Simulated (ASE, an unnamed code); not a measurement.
# Molecular dynamics of H6C5N3ClO (Pnma) (128 atoms), part 3 of 3

Aim: follow H6C5N3ClO (Pnma) (128 atoms) for a short time with forces from DFT, then look at structure and electrons in the last frame.

unnamed code; Kohn-Sham DFT, PBE+D3(BJ), PAW (set soft_2), plane waves.

The cell: 48 H, 40 C, 24 N, 8 Cl and 8 O. The Brillouin zone is sampled at Γ only, in a cell whose shortest periodic width is 8 Å.

So far. Step 3 (Dynamics started at 600 K): Over the second half of 181 fs the temperature averages 402 K with swings of 30 K r.m.s. The conserved energy stays within 0.20 meV/atom, peak to peak. From first frame to last H has the largest mean square displacement, 1.9 Å² at the end; the farthest move is 2.27 Å. The mean temperature of 402 K lies well off the 600 K of the input, so the thermostat hasn't yet brought the run to equilibrium. The run spans 0.18 ps, too short for its means to be equilibrium values.

## Step 5: Single point at the last frame

The last frame is solved again with fuller output, to read the electronic structure of a thermally displaced geometry.

File input.yaml:

```yaml
crystal:
  lattice:
    - [7.6358, 0.0, 0.0]
    - [0.0, 13.1342, 0.0]
    - [0.0, 0.0, 13.746]
  atoms:
    - { symbol: H, position: [0.37908, 0.16246, 0.70831] }
    - { symbol: H, position: [0.16746, 0.31429, 0.23004] }
    - { symbol: H, position: [0.62539, 0.37645, 0.3118] }
    - { symbol: H, position: [0.8838, 0.07195, 0.80488] }
    - { symbol: H, position: [0.56454, 0.08384, 0.75259] }
    - { symbol: H, position: [0.01818, 0.40547, 0.23674] }
    - { symbol: H, position: [0.52555, 0.2771, 0.252] }
    - { symbol: H, position: [0.96649, 0.19715, 0.81797] }
    - { symbol: H, position: [0.45741, 0.41064, 0.23433] }
    - { symbol: H, position: [0.0674, 0.10558, 0.73867] }
    - { symbol: H, position: [0.55406, 0.21668, 0.78441] }
    - { symbol: H, position: [0.96006, 0.28965, 0.29767] }
    - { symbol: H, position: [0.90811, 0.20356, 0.07951] }
    - { symbol: H, position: [0.60099, 0.34341, 0.4964] }
    - { symbol: H, position: [0.13337, 0.32928, 0.01961] }
    - { symbol: H, position: [0.40397, 0.18256, 0.50417] }
    - { symbol: H, position: [0.91874, 0.07958, 0.01448] }
    - { symbol: H, position: [0.61426, 0.46548, 0.52324] }
    - { symbol: H, position: [0.17103, 0.32611, 0.88597] }
    - { symbol: H, position: [0.35125, 0.13526, 0.38626] }
    - { symbol: H, position: [0.16098, 0.44289, 0.95229] }
    - { symbol: H, position: [0.38832, 0.04778, 0.47191] }
    - { symbol: H, position: [0.88135, 0.0825, 0.14154] }
    - { symbol: H, position: [0.64372, 0.38367, 0.62407] }
    - { symbol: C, position: [0.38248, 0.10453, 0.09077] }
    - { symbol: C, position: [0.12486, 0.3742, 0.60472] }
    - { symbol: C, position: [0.68163, 0.38335, 0.92218] }
    - { symbol: C, position: [0.85868, 0.1168, 0.44175] }
    - { symbol: C, position: [0.43437, 0.12238, 0.9344] }
    - { symbol: C, position: [0.09638, 0.38882, 0.4426] }
    - { symbol: C, position: [0.62536, 0.37911, 0.08017] }
    - { symbol: C, position: [0.90855, 0.14824, 0.5973] }
    [... 90 atom lines left out ...]
    - { symbol: Cl, position: [0.71666, 0.90434, 0.79873] }
    - { symbol: Cl, position: [0.74387, 0.61131, 0.29595] }
    - { symbol: O, position: [0.2762, 0.6071, 0.85272] }
    - { symbol: O, position: [0.16671, 0.86057, 0.30851] }
    - { symbol: O, position: [0.64629, 0.86008, 0.13919] }
    - { symbol: O, position: [0.80711, 0.65958, 0.64948] }
kpoints:
  mp_grid: { grid: [1, 1, 1] }
hamiltonian:
  xc: pbe
  dispersion: d3bj
scf:
  occupations: { method: fixed }
output:
  forces: true
  stress: true
  populations: true
  dos:
    method: { smearing: { sigma: 0.1 } }
    de: 0.1
    projected: { site_lists: { C: [C], Cl: [Cl], H: [H], "N": ["N"], O: [O] } }
  eigenvalues: true
  write_density: true
  write_potential: true
  volumetric_format: npy
```

Command:

```sh
> dft run input.yaml --threads 4 --pin off --max-ram 8192MiB --backend cpu --events-out ev --progress --plain --runs-dir out
```

Numbers of over 12 decimals in the logs are rounded to 6 here.

Output:

```text
[...]
Crystal: 128 atoms, lattice volume = 1378.588 Å³
Basis set: ecut = 420 eV, 26943 PW (Γ), exchange–correlation on 108×180×192 points (8 copies of the dense FFT grid, shifted against one another)
Bands: 344, of which v1, the nominal top of the filled ones, is band 216 counted from 1 (215 counted from 0)
Symmetry: 1 space group operations
[...]
k-points: 1
[...]
SCF iter   1: F=—  HF=-33194.146470 eV  |F-HF|=—  |Δ(HF+E_count)|=         —  Δρ=6.24e-3  dr2=5.77e-1  ethr=1.77e-3  ⟨swp⟩=5.0  Hψ=1234  notcnv=0  defer=125
[...]
SCF iter  10: F=-33194.010374 eV  HF=-33194.010374 eV  |F-HF|=8.57e-9  |Δ(HF+E_count)|=   1.12e-7  Δρ=1.35e-6  dr2=2.42e-8  ethr=2.31e-11  ⟨swp⟩=23.0  Hψ=3287  notcnv=0
SCF 1 converged in 10 iterations: F = -33194.010374 eV  dr2 = 2.42e-8
[...]
SCF converged after 10 iterations
Free energy (F): -33194.010374 eV
[...]
Internal energy: -33194.010374 eV  (E = F + TS)
E sigma→0 (E₀):  -33194.010374 eV
Fermi energy:    0.635949 eV
[...]
--- Forces (eV/Å), atoms counted from 1 ---
  atom   1  H      0.35239256    -0.35502492     0.05660448
  atom   2  H      0.04242693    -0.93298768    -0.18465926
  atom   3  H      0.94557830     0.44868635     1.52162052
  atom   4  H     -0.24812391    -0.58530905     0.68937919
  atom   5  H     -0.44539360    -0.23408815     0.04998904
  atom   6  H     -0.60579619     0.91778335     0.34352983
  atom   7  H     -0.45626258    -0.34142201    -0.33493258
  atom   8  H     -0.06498407    -0.01872871    -0.58380213
  atom   9  H     -0.79163342    -0.24219101     0.29026380
  atom  10  H      2.85554109    -0.87074980    -0.41923689
  atom  11  H     -0.94915805    -1.39505017    -0.60591967
  atom  12  H      0.29903867    -0.08872442     0.04210113
  atom  13  H     -0.43961581    -0.91135038    -0.46587266
  atom  14  H     -1.00513991    -1.46309508    -0.35133913
[...]
atom 127  O     -1.04270202     0.23166033     1.68705527
  atom 128  O     -1.01023162    -1.25815181    -3.16807544
  max |Σ_I F_I| component: 8.54e-5 eV/Å
--- Stress (GPa, compression-positive) ---
        0.986019      -0.053371       0.132216
       -0.053371       0.696179      -0.063353
        0.132215      -0.063353       2.765282
  P = ⅓ Tr σ = 1.4825 GPa (14.825 kbar)
--- Band table (eV) ---
[...]
--- Löwdin populations: 128 sites ---
  site symbol       q [e]
     0      H      0.7847
     1      H      0.7790
     2      H      0.7696
[...]
127      O      6.2733
  spilling = 0.012830 (of n_electrons = 432.000000)
```

Run time: 20 s. Hardware: 4 threads of Arm Neoverse V2, shared host; peak memory 1.7 GiB.

Numbers from this run:

```yaml
free_energy: -33194.0104 eV
free_energy_per_atom: -259.3282 eV/atom
scf_cycles: 10
pressure: 1.482 GPa
r_m_s_force_component: 1.096 eV/Å
longest_force: 4.857 eV/Å
fermi_energy: 0.6359 eV
spacing_of_highest_filled_and_lowest_empty_level: 3.433 eV
spilling_of_the_projection: 0.01283
```

Length of the force by element:

```
element  coordination  atoms  mean length of the force (eV/Å)  spread  least  most
      C           all     40                             2.22   0.815   1.01  4.86
     Cl           all      8                            0.823   0.589  0.184  2.02
      H           all     48                             1.11   0.612  0.300  3.01
      N           all     24                             1.88   0.883  0.609  3.65
      O           all      8                             2.30   0.795   1.05  3.56
```

Löwdin charges by element (they lack the spilled electrons, 0.043 e an atom on average):

| element | coordination | atoms | mean charge (e) | spread | least | most |
| --- | --- | --- | --- | --- | --- | --- |
| C | all | 40 | 0.0879 | 0.361 | -0.475 | 0.501 |
| Cl | all | 8 | 0.0569 | 0.0384 | -0.0071 | 0.109 |
| H | all | 48 | 0.213 | 0.0141 | 0.170 | 0.249 |
| N | all | 24 | -0.287 | 0.0222 | -0.328 | -0.229 |
| O | all | 8 | -0.22 | 0.0253 | -0.273 | -0.187 |

States in the cell by windows of 1 eV, zero at the Fermi level; the larger projections on atomic orbitals stand beside the total:

| from (eV) | to (eV) | total | C p | N p | Cl p | H s | O p |
| --- | --- | --- | --- | --- | --- | --- | --- |
| -10 | -9 | 30.7 | 5.7 | 8.6 | 0.9 | 3.6 | 0.6 |
| -9 | -8 | 15.1 | 6.6 | 6.5 | 0.2 | 0.4 | 0.4 |
| -8 | -7 | 17.5 | 6.4 | 2.2 | 0.6 | 2.0 | 3.8 |
| -7 | -6 | 13.2 | 6.0 | 2.7 | 0.3 | 0.8 | 2.8 |
| -6 | -5 | 37.3 | 16.8 | 5.2 | 4.8 | 3.8 | 4.6 |
| -5 | -4 | 36.8 | 19.1 | 4.6 | 2.3 | 5.9 | 3.5 |
| -4 | -3 | 50.9 | 19.6 | 10.8 | 4.4 | 7.9 | 2.4 |
| -3 | -2 | 33.0 | 10.1 | 6.5 | 2.8 | 5.3 | 6.4 |
| -2 | -1 | 37.8 | 3.6 | 8.8 | 20.9 | 1.3 | 2.5 |
| -1 | 0 | 44.4 | 2.3 | 29.2 | 2.8 | 1.0 | 4.9 |
| 0 | 1 | 2.0 | 0.1 | 1.6 | 0.1 | 0.0 | 0.0 |
| 1 | 3 | 0.0 | 0.0 | 0.0 | 0.0 | 0.0 | 0.0 |
| 3 | 4 | 20.0 | 10.7 | 6.4 | 0.5 | 0.8 | 0.7 |
| 4 | 5 | 12.0 | 6.4 | 3.7 | 0.3 | 0.3 | 0.7 |

With fixed occupations the program's Fermi level is the highest filled level; weight inside the gap is the broadening of levels at its edges.

Between -23 and -10 eV lie 113 more states.

The levels nearest the highest filled one (over half full), pooled over k-points and spins:

```
level less the highest filled one (eV)  occupation
                                -0.192           2
                                -0.150           2
                                -0.112           2
                               -0.0658           2
                               -0.0096           2
                                     0           2
                                  3.43           0
                                  3.48           0
                                  3.52           0
                                  3.59           0
                                  3.70           0
                                  3.73           0
```

Valence density in the ac plane at fractional y = 0.117, with atoms of H and C and N and Cl and O within 0.2 Å of it. It is the smooth field of the valence electrons, not physical close to the nuclei.

Ten even steps from '_' (0.0 e/Å³) to '@' (6.0 e/Å³), each cell a mean:
```
__________..--==--::::--++++::____________
______________..::::----====::____________
____________..====::..____________________
____________==@@%%--______________________
..__________..----::....____________..::..
--::____________..::::::..__________..::--
....____________........__________::::....
________________________________::++++::__
__________________________________..::..__
::==--..__________________________..::::::
::----::______________________::====::....
__..::::..........____________::====::____
..::::::::::::--::______________::--::....
====::..__..::::..______________..::::----
++==..______..::..________..::::::::....::
__________________________::::__::..______
__________________________..::::::..______
__________________________________________
______..::::::..__________________________
______::::..::..______..__________________
______....::::......--====..________..____
____________..::::----====--......::::..__
__________..::==--......::--::::::::--::__
__________--**++--..____::--::..........__
```
Columns run along a (7.6 Å), rows up along c (13.7 Å). Atoms in or near the plane, at fractional coordinates: H at (0.07, 0.74), C at (0.38, 0.09), C at (0.86, 0.44), C at (0.43, 0.93), C at (0.66, 0.05), C at (0.14, 0.49), C at (0.95, 0.77), C at (0.85, 0.07), C at (0.33, 0.47), N at (0.55, 0.12), N at (0.03, 0.41), N at (0.32, 0.01), N at (0.60, 0.95), Cl at (0.24, 0.19) and more.

Electrostatic potential energy in the ac plane at fractional y = 0.117, with atoms of H and C and N and Cl and O within 0.2 Å of it. With pseudopotentials it is smooth inside the atoms' cores, unlike the true potential.

Ten even steps from '_' (-61 eV) to '@' (8 eV), each cell a mean:
```
@@@@@@@@@@##==--====++++....**@@@@@@@@@@@@
@@@@@@@@@@@@%%**..__::++::--##@@@@@@@@@@@@
@@@@@@@@@@@@%%++--==##%%@@@@@@@@@@@@@@@@@@
@@@@@@@@@@@@++::::++%%@@@@@@@@@@@@@@@@@@@@
##@@@@@@@@@@%%**++++**%%@@@@@@@@@@@@%%++==
--**%%@@@@@@@@@@##--::++%%@@@@@@@@@@##..__
##++##@@@@@@@@@@%%####%%@@@@@@@@@@##******
@@@@@@@@@@@@@@@@@@@@@@@@@@@@@@@@##====##%%
%%%%@@@@@@@@@@@@@@@@@@@@@@@@@@@@@@##****##
++::==%%@@@@@@@@@@@@@@@@@@@@@@@@%%##==::++
**--==##%%@@@@@@@@@@@@@@@@@@@@**----****##
%%**::::++%%##**%%@@@@@@@@@@@@**::::**%%%%
##**::..++**..__==%%@@@@@@@@@@%%**--::++%%
..::**%%%%%%==--**@@@@@@@@@@@@%%**..__--==
::--##@@@@@@%%++##@@@@@@@@%%++==++****##++
@@@@@@@@@@@@@@%%@@@@@@@@@@++....::**%%@@@@
@@@@@@@@@@@@@@@@@@@@@@@@@@##==--==%%@@@@@@
@@@@@@@@%%%%@@@@@@@@@@@@@@@@%%%%@@@@@@@@@@
@@@@%%**--::==%%@@@@@@@@@@@@@@@@@@@@@@@@@@
@@@@%%++....::##@@@@@@@@@@@@@@@@@@@@@@@@@@
@@@@@@%%**++******##++::--##@@@@@@%%%%%%@@
@@@@@@@@@@%%**..__--==..::++**%%##--::**@@
@@@@@@@@@@%%**----**%%##++..__==++....++%%
@@@@@@@@@@++____++%%%%%%**----**%%%%##%%@@
```
Columns run along a (7.6 Å; values clipped at the 3rd and 97th percentile), rows up along c (13.7 Å). Atoms in or near the plane, at fractional coordinates: H at (0.07, 0.74), C at (0.38, 0.09), C at (0.86, 0.44), C at (0.43, 0.93), C at (0.66, 0.05), C at (0.14, 0.49), C at (0.95, 0.77), C at (0.85, 0.07), C at (0.33, 0.47), N at (0.55, 0.12), N at (0.03, 0.41), N at (0.32, 0.01), N at (0.60, 0.95), Cl at (0.24, 0.19) and more.

Mean Löwdin charges: C +0.09, Cl +0.06, H +0.21, N -0.29, O -0.22 e (they miss 1.3 % of the electrons, so they add up to more than the cell's charge). Charges this small depend on the projection, at times even in sign. The largest share in the top eV of filled states is N p (67 % of the projected weight), and in the lowest eV of empty states C p (55 % of the projected weight).

The surroundings of C42, whose charge lies farthest from its element's mean, nearest first, numbered as they follow in the input and with coordinates relative to it.

```csv
atom,x,y,z,distance (Å),Löwdin charge (e),Fx,Fy,Fz (eV/Å)
C42,0.00,0.00,0.00,0.00,-0.47,2.26,0.47,-0.39
H14,-0.44,-0.64,-0.71,1.05,0.23,-1.01,-1.46,-0.35
H24,-0.11,-0.12,1.04,1.06,0.23,-1.16,-0.53,1.10
H18,-0.33,0.96,-0.34,1.07,0.23,-0.17,1.05,0.00
C34,1.48,-0.08,-0.18,1.49,0.34,1.03,1.34,2.28
N54,2.03,0.00,-1.34,2.44,-0.30,-1.31,0.06,-2.76
N46,2.27,-0.07,0.98,2.47,-0.31,-0.99,-1.03,0.36
H3,-0.25,-0.21,-3.25,3.26,0.23,0.95,0.45,1.52
N116,0.92,3.11,-0.95,3.38,-0.27,0.93,-0.22,1.44
H86,-1.93,2.80,-0.36,3.42,0.21,-0.11,-0.48,-0.09
H16,-1.94,-2.76,-0.60,3.42,0.21,0.01,-0.63,0.03
N50,-3.51,-0.20,-0.41,3.54,-0.27,2.38,-0.06,1.54
N52,0.99,-3.39,-0.24,3.54,-0.27,-0.71,-0.04,-3.40
```

## Step 6: What came out

- mean temperature, second half: 402.4 K
- temperature swing, second half: 29.83 K
- slope of the conserved energy against time, by least squares: 0.2532 meV/atom/ps
- free energy per atom: -259.3282 eV/atom
- density: 1.538 g/cm³
- pressure: 1.482 GPa
- r.m.s. force component: 1.096 eV/Å
- gap (highest filled to lowest empty level): 3.433 eV
- wall time of the 3 DFT runs: 33 min

Over the second half of 181 fs the temperature averages 402 K with swings of 30 K r.m.s. The conserved energy stays within 0.20 meV/atom, peak to peak. The mean temperature of 402 K lies well off the 600 K of the input, so the thermostat hasn't yet brought the run to equilibrium. The run spans 0.18 ps, too short for its means to be equilibrium values. The highest filled and lowest empty levels differ by 3.43 eV at Γ alone; the mesh holds the band edges only if they fold onto it, so the gap at this level can be narrower or closed, while semilocal functionals tend to narrow gaps against experiment.

What to keep in mind: The pressure of a single frame lacks the kinetic term, about 0.52 GPa here.

[Logs are printed without paths, hosts, clocks, repeated set-up lines and the standing remarks that a program may print on its own settings, such as how far it seeks lower states.]

[Hosts, paths, dates, database ids (printed as entryN), source tags and the programs' standing remarks are cut or masked in the printed files.]
